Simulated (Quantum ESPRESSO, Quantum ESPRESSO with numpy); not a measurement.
# What limits the mobility in Li2O

Aim: how strongly do carriers in Li2O couple to the lattice, and what mobility can be expected?

Main program and level: Quantum ESPRESSO 7.5; DFT PBE, scalar-relativistic, plane waves, PseudoDojo norm-conserving pseudopotentials, table sr-pbe-0.4.1-standard.

## 1. Set-up

Symmetry: Fm-3m, No. 225, cubic system. Conventional cell: a = 4.610 Å, b = 4.610 Å, c = 4.610 Å, α = 90.00°, β = 90.00°, γ = 90.00°. Li has 4 O at 2.00 Å nearest. O has 8 Li at 2.00 Å nearest. Farther neighbours and most contacts between anions are not listed.

As a file:

```cif
data_structure
_symmetry_space_group_name_H-M 'Fm-3m'
_symmetry_Int_Tables_number 225
_cell_length_a 4.6100
_cell_length_b 4.6100
_cell_length_c 4.6100
_cell_angle_alpha 90.000
_cell_angle_beta 90.000
_cell_angle_gamma 90.000
_cell_volume 97.97
loop_
_atom_site_label
_atom_site_type_symbol
_atom_site_symmetry_multiplicity
_atom_site_Wyckoff_symbol
_atom_site_fract_x
_atom_site_fract_y
_atom_site_fract_z
_atom_site_occupancy
Li1 Li 8 c 0.25000 0.75000 0.75000 1
O1 O 4 a 0.00000 0.00000 0.00000 1
```

## 2. Ground state

The self-consistent density of the unstrained cell, on which its band runs build.

scf.in reads:

```
&control
   calculation = 'scf'
   prefix = 'x'
   outdir = './tmp'
   pseudo_dir = './pseudo'
   tprnfor = .true.
   tstress = .true.
/
&system
   ibrav = 0
   nat = 3
   ntyp = 2
   ecutwfc = 84.0
   occupations = 'fixed'
   nbnd = 8
/
&electrons
   conv_thr = 1.0d-12
   mixing_beta = 0.7
   electron_maxstep = 100
/
ATOMIC_SPECIES
 Li      6.9400  Li.upf
 O      15.9990  O.upf
CELL_PARAMETERS angstrom
     0.000000000    2.305000000    2.305000000
     2.305000000    0.000000000    2.305000000
     2.305000000    2.305000000    0.000000000
ATOMIC_POSITIONS crystal
 Li     0.250000000   0.250000000   0.250000000
 Li     0.750000000   0.750000000   0.750000000
 O      0.000000000   0.000000000   0.000000000
K_POINTS automatic
 8 8 8 0 0 0
```

Command:

```
> OMP_NUM_THREADS=1 mpirun -n 4 pw.x -nk 4 -in scf.in > scf.out
```

Output:

```text
Program PWSCF v.7.5

     This program is part of the open-source Quantum ESPRESSO suite
     for quantum simulation of materials; please cite
         "P. Giannozzi et al., J. Phys.:Condens. Matter 21 395502 (2009);
         "P. Giannozzi et al., J. Phys.:Condens. Matter 29 465901 (2017);
         "P. Giannozzi et al., J. Chem. Phys. 152 154105 (2020);
     in publications or presentations arising from this work. More details at

     Message from routine setup:
[...]
Total force =     0.000000     Total SCF correction =     0.000000

     Computing stress (Cartesian axis) and pressure

          total   stress  (Ry/bohr**3)                   (kbar)     P=        6.24
   0.00004244   0.00000000   0.00000000            6.24        0.00        0.00
   0.00000000   0.00004244   0.00000000            0.00        6.24        0.00
   0.00000000   0.00000000   0.00004244            0.00        0.00        6.24

     Writing all to output data dir ./tmp/x.save/ :
     XML data file, charge density, pseudopotentials, collected wavefunctions

   JOB DONE.
[key lines of the parts left out:]
!    total energy              =     -62.13902553 Ry
convergence has been achieved in  13 iterations
```

Run time: 2.6 s. Hardware: 4 MPI ranks of Intel Xeon 6975P-C (Granite Rapids), shared host; peak memory 0.08 GiB; 9.6 s of CPU time.

Numbers from this step:

```
free energy                  : -845.4445 eV
energy per atom              : -281.8148 eV
volume per atom              : 8.164 Å³
pressure                     : 0.624 GPa
gap on the ground-state mesh : 5.019 eV
```

At this level the gap is 5.02 eV on the k-mesh of the self-consistent run, which can miss the band edges.

## 3. Curvature at the band edges

Central differences along 13 directions give the curvature at each extremum. Two step lengths are used, which the caption names.

bands.in reads:

```
&control
  verbosity = 'high'
   calculation = 'bands'
   prefix = 'x'
   outdir = './tmp'
   pseudo_dir = './pseudo'
/
&system
  nbnd = 15
   ibrav = 0
   nat = 3
   ntyp = 2
   ecutwfc = 84.0
   occupations = 'fixed'
/
&electrons
  diago_full_acc = .true.
  diago_thr_init = 1.0d-9
   conv_thr = 1.0d-12
   mixing_beta = 0.7
   electron_maxstep = 100
/
ATOMIC_SPECIES
 Li      6.9400  Li.upf
 O      15.9990  O.upf
CELL_PARAMETERS angstrom
     0.000000000    2.305000000    2.305000000
     2.305000000    0.000000000    2.305000000
     2.305000000    2.305000000    0.000000000
ATOMIC_POSITIONS crystal
 Li     0.250000000   0.250000000   0.250000000
 Li     0.750000000   0.750000000   0.750000000
 O      0.000000000   0.000000000   0.000000000
K_POINTS crystal
 159
   0.000000000 -0.500000000 -0.500000000 1
   0.000000000 -0.485325914 -0.485325914 1
   0.014674086 -0.500000000 -0.485325914 1
   0.014674086 -0.485325914 -0.500000000 1
   0.010376146 -0.489623854 -0.479247709 1
  -0.010376146 -0.489623854 -0.500000000 1
   0.010376146 -0.479247709 -0.489623854 1
  -0.010376146 -0.500000000 -0.489623854 1
      [... 151 more points cut here ...]
```

Command:

```
> OMP_NUM_THREADS=1 mpirun -n 4 pw.x -nk 4 -in bands.in > bands.out
```

Output:

```text
[banner, memory and clock lines left out]
Program PWSCF v.7.5

     Atomic positions and unit cell read from directory:
     ./tmp/x.save/

     Message from routine setup:
     using ibrav=0 with symmetry is DISCOURAGED, use correct ibrav instead

     G-vector sticks info

     bravais-lattice index     =            0
     lattice parameter (alat)  =       6.1601  a.u.
     unit-cell volume          =     165.2873 (a.u.)^3
     number of atoms/cell      =            3
     number of atomic types    =            2
     number of electrons       =        12.00
[...]
-39.9595 -39.8506 -12.2921   1.2452   1.4528   1.4566   7.8747  16.4183
    16.4459  17.6333  18.7021  22.9188  26.3363  26.3970  30.8725

          k =-0.7071 0.0000 0.0208 (  2162 PWs)   bands (ev):

   -39.9595 -39.8506 -12.2921   1.2452   1.4528   1.4566   7.8747  16.4183
    16.4459  17.6333  18.7021  22.9188  26.3363  26.3970  30.8725

     [... levels at further points cut ...]
          k = 0.0090-0.0090-0.0090 (  2109 PWs)   bands (ev):

   -40.0912 -39.7556 -12.5579   2.8362   2.8413   2.8413   8.1729  14.8417
    14.8438  14.8438  21.9136  21.9136  21.9479  24.3381  24.3381

     XML data file, pseudopotentials, collected wavefunctions
```

Run time: 5.1 s. Hardware: 4 MPI ranks; peak memory 0.09 GiB; 20 s of CPU time.

This step gave:

| Item | Value |
| --- | --- |
| gap | 5.019 eV |
| least direct gap at the extrema | 5.326 eV |

Principal masses from central differences at 0.008 and 0.03 1/Å; none where several bands meet, where no mass tensor could be fitted or where the gap at the point is too small for a parabola; 0.04 and 0.08 1/Å away from Γ, extrapolated to zero step, since the plane-wave count jumps with k. Band extrema:

```csv
band,point,k1,k2,k3,valleys in the zone,degeneracy,E - E_VBM (eV),direct gap there (eV),m1 (m_e),m2 (m_e),m3 (m_e),DOS mass of one valley (m_e),conductivity mass (m_e),non-parabolicity (1/eV)
conduction,X,0,0.5,0.5,3,1,5.019,6.404,0.437,0.437,0.844,0.544,0.52,-
conduction,Γ,0,0,0,1,1,5.326,5.326,0.732,0.732,0.732,0.732,0.732,-
valence,Γ,0,0,0,1,3,0,5.326,-,-,-,-,-,-
```

The refined gap is 5.019 eV, within a few meV of the value on the ground-state mesh. The valence top is threefold here, which spin–orbit coupling would split.

## 4. Deformation potentials

Levels of different cells share no zero. Differences between bands need none; single edges are taken against the potential at the nuclei and a deep semicore band.

This step: DFT PBE, scalar-relativistic, plane waves, PseudoDojo norm-conserving pseudopotentials, table sr-pbe-0.4.1-standard (Quantum ESPRESSO with numpy post-processing).

This step gave:

- bulk modulus: 82.5 GPa
- conduction volume potential: 0.346 eV, from the deepest semicore band
- valence volume potential: 2.356 eV, from the deepest semicore band
- C11: 206.6 GPa
- C12: 20.2 GPa
- C44: 57 GPa
- shear deformation potential b: -1.018 eV (Bir-Pikus, valence band at Γ)
- shear deformation potential d: -1.421 eV (Bir-Pikus, valence band at Γ)
- Ξu of the X valleys: 3.04 eV, Herring-Vogt Xi_u of that conduction valley
- effective acoustic potentials: 2, 3.26 eV, electrons and holes, as the scattering model takes them: the volume part, with a shear part where a uniaxial potential or b and d were obtained; below cubic symmetry the r.m.s. over the strain directions that were run, each counted once
- volume deformation potential of the gap: -2.01 eV, dE_gap/dlnV
- pressure coefficient of the gap: 24.4 meV/GPa

Central differences at +-0.01; hydro per unit volume strain; trig: xy = yz = xz; mean over a degenerate set; potential at the nuclei: smooth potential under a Gaussian of 0.2 Å, mean over atoms; neither reference gives absolute potentials. Deformation, by row:

```csv
strain,band,point,kx (Å⁻¹),ky (Å⁻¹),kz (Å⁻¹),"dE/d(strain), from the electrostatic potential at the nuclei (eV)",the same from the deepest semicore band (eV),lowest branch less the mean (eV),highest branch less the mean (eV)
hydro,conduction,X,-1.363,0,0,0.177,0.346,-,-
hydro,conduction,Γ,0,0,0,-5.252,-5.083,-,-
hydro,valence,Γ,0,0,0,2.187,2.356,0,0
zz,conduction,X,-1.363,0,0,-0.84,-0.67,-,-
zz,conduction,X,0,0,-1.363,2.2,2.37,-,-
zz,conduction,Γ,0,0,0,-5.254,-5.084,-,-
zz,valence,Γ,0,0,0,2.186,2.356,-2.036,1.018
trig,conduction,X,-1.363,0,0,-0.005,-0.01,-,-
trig,conduction,Γ,0,0,0,-0.121,-0.126,-,-
trig,valence,Γ,0,0,0,-0.025,-0.029,-4.923,2.462
```

One per cent more volume, by uniform scaling, moves the gap of 5.02 eV by -20 meV.

## 5. Zone-centre phonons and dielectric response

The response to fields and displacements at Γ gives ε∞, the Born charges and the optical modes.

This step: DFT PBE, scalar-relativistic, plane waves, PseudoDojo norm-conserving pseudopotentials, table sr-pbe-0.4.1-standard (Quantum ESPRESSO 7.5).

ph.in reads:

```
phonons
&inputph
   prefix = 'x'
   outdir = './tmp'
   fildyn = 'g.dyn'
   tr2_ph = 1.0d-16
   epsil = .true.
/
0.000000000 0.000000000 0.000000000
```

scf.in is that of step 2.

Command:

```
> OMP_NUM_THREADS=1 mpirun -n 4 ph.x -nk 4 -in ph.in > ph.out
```

Output:

```text
[banner, memory and clock lines left out]
Program PHONON v.7.5

     ./tmp/x.save/

     IMPORTANT: XC functional enforced from input :
     Exchange-correlation= PBE
                           (   1   4   3   4   0   0   0)
     Any further DFT definition will be discarded
     Please, verify this is what you really want

     G-vector sticks info

     Reading collected, re-writing distributed wavefunctions in ./tmp/

     Number and degeneracy of irreps per q-point
       N         xq(1)         xq(2)         xq(3)   N irreps
[...]
freq (    1) =      -0.532245 [THz] =     -17.753772 [cm-1]
     freq (    2) =      -0.532245 [THz] =     -17.753772 [cm-1]
     freq (    3) =      -0.532245 [THz] =     -17.753772 [cm-1]
[...]
freq (    8) =      15.772792 [THz] =     526.123719 [cm-1]
     freq (    9) =      15.772792 [THz] =     526.123719 [cm-1]
 **************************************************************************

     Mode symmetry, O_h (m-3m)  point group:

     freq (   1-   3) =        -17.8  [cm-1]   --> T_1u G_15  G_4- I
     freq (   4-   6) =        432.3  [cm-1]   --> T_1u G_15  G_4- I
     freq (   7-   9) =        526.1  [cm-1]   --> T_2g G_25' G_5+ R
```

It took 23 s on 4 MPI ranks; peak memory 0.41 GiB.

ε∞:

```
2.90 0.00 0.00
0.00 2.90 0.00
0.00 0.00 2.90
```

Born charge (rows field, columns displacement), before the sum rule (e), principal values of the symmetric part by kind of site:

```csv
atom,atoms with these values,low,middle,high,mean
Li1,2,0.90,0.90,0.90,0.90
O3,1,-1.81,-1.81,-1.81,-1.81
```

In full for O3:

```
-1.81  0.00  0.00
 0.00 -1.81  0.00
 0.00  0.00 -1.81
```

Normalised displacements of the dynamical-matrix file; no sum rule. Modes at Γ, with each element's share of the kinetic energy (negative means imaginary):

```csv
mode,frequency (cm⁻¹),symmetry,Li %,O %
1,-17.8,T_1u G_15 G_4- I,47,53
2,-17.8,T_1u G_15 G_4- I,47,53
3,-17.8,T_1u G_15 G_4- I,47,53
4,432.3,T_1u G_15 G_4- I,53,47
5,432.3,T_1u G_15 G_4- I,53,47
6,432.3,T_1u G_15 G_4- I,53,47
7,526.1,T_2g G_25' G_5+ R,100,0
8,526.1,T_2g G_25' G_5+ R,100,0
9,526.1,T_2g G_25' G_5+ R,100,0
```

Displacements in mode 1 (-17.8 cm⁻¹), the largest set to 1:
```
Li1 -0.38  0.50  1.00
Li2 -0.38  0.50  1.00
O3  -0.38  0.50  1.00
```

Displacements in mode 8 (526.1 cm⁻¹), the largest set to 1:
```
Li1  0.75  1.00 -0.03
Li2 -0.75 -1.00  0.03
O3   0.00  0.00  0.00
```

The three lowest modes stand at up to 18 cm⁻¹ in size, where pure translations would give zero.

## 6. dynmat.x

The dynamical matrix is diagonalised with the sum rule, and the modes' dipoles give the ionic part of the static constant.

dynmat.in reads:

```
&input
   fildyn = 'g.dyn'
   asr = 'simple'
   fileig = 'dynmat.eig'
   lperm = .true.
/
```

Command:

```
> dynmat.x -in dynmat.in > dynmat.out
```

Output:

```text
[banner, memory and clock lines left out]
Program DYNMAT v.7.5

     Reading Dynamical Matrix from file g.dyn
     ...Force constants read
     ...epsilon and Z* read
     A direction for q was not specified:TO-LO splitting will be absent

     Polarizability (A^3 units)
     multiply by 0.612178 for Clausius-Mossotti correction
         3.704328   -0.000000    0.000000
        -0.000000    3.704328    0.000000
         0.000000    0.000000    3.704328

     IR activities are in (D/A)^2/amu units

# mode   [cm-1]    [THz]      IR
    1     -0.00   -0.0000    0.0000
[...]
... with zone-center polar mode contributions
[...]
-0.000000    7.627167    0.000000
        -0.000000    0.000000    7.627167

00     0.000000   0.000000   )
 ( -0.605989   0.000000    -0.364387   0.000000    -0.000000   0.000000   )
 ( -0.000000   0.000000     0.000000   0.000000     0.000000   0.000000   )
     freq (    9) =      15.787527 [THz] =     526.615226 [cm-1]
 (  0.364387   0.000000    -0.605989   0.000000     0.000000   0.000000   )
 ( -0.364387   0.000000     0.605989   0.000000    -0.000000   0.000000   )
 (  0.000000   0.000000     0.000000   0.000000     0.000000   0.000000   )
 **************************************************************************
```

Wall time 0.56 s (1 thread); peak memory 0.41 GiB.

Unit eigenvectors of the mass-weighted matrix after the sum rule; no LO-TO term. The modes at Γ (shares of kinetic energy by element, %):

```csv
mode,frequency (cm⁻¹),symmetry,Li %,O %
1,0.0,T_1u G_15 G_4- I,46,54
2,0.0,T_1u G_15 G_4- I,46,54
3,0.0,T_1u G_15 G_4- I,46,54
4,432.7,T_1u G_15 G_4- I,54,46
5,432.7,T_1u G_15 G_4- I,54,46
6,432.7,T_1u G_15 G_4- I,54,46
7,526.6,T_2g G_25' G_5+ R,100,0
8,526.6,T_2g G_25' G_5+ R,100,0
9,526.6,T_2g G_25' G_5+ R,100,0
```

Displacements in mode 6 (432.7 cm⁻¹), the largest set to 1:
```
Li1  0.00  0.00 -1.00
Li2  0.00  0.00 -1.00
O3   0.00  0.00  0.87
```

Displacements in mode 7 (526.6 cm⁻¹), the largest set to 1:
```
Li1  0.00  0.00  1.00
Li2  0.00  0.00 -1.00
O3   0.00  0.00  0.00
```

Each mode apart, no LO-TO term. Infrared lines, with heights relative to the strongest:

```csv
position (cm⁻¹),lines merged,label,"IR intensity, relative"
433,3,T_1u G_15 G_4- I,100
527,3,T_2g G_25' G_5+ R,0.0
```

ε₀ (ions relaxed, fixed cell):

```
7.63 0.00 0.00
0.00 7.63 0.00
0.00 0.00 7.63
```

The highest mode in this list at Γ, 526.6 cm⁻¹, is mostly motion of Li (100 % of the kinetic energy). The infrared spectrum is led by the line at 433 cm⁻¹ (T_1u G_15 G_4- I).

(Continued in part 2 of 2.)

[Launcher and loader lines and one remark on files are left out of these logs.]

[Logs are printed without paths, hosts, clocks, repeated set-up lines and the standing remarks that a program may print on its own settings, such as how far it seeks lower states.]

[Hosts, paths, dates, database ids (printed as entryN), source tags and the programs' standing remarks are cut or masked in the printed files.]
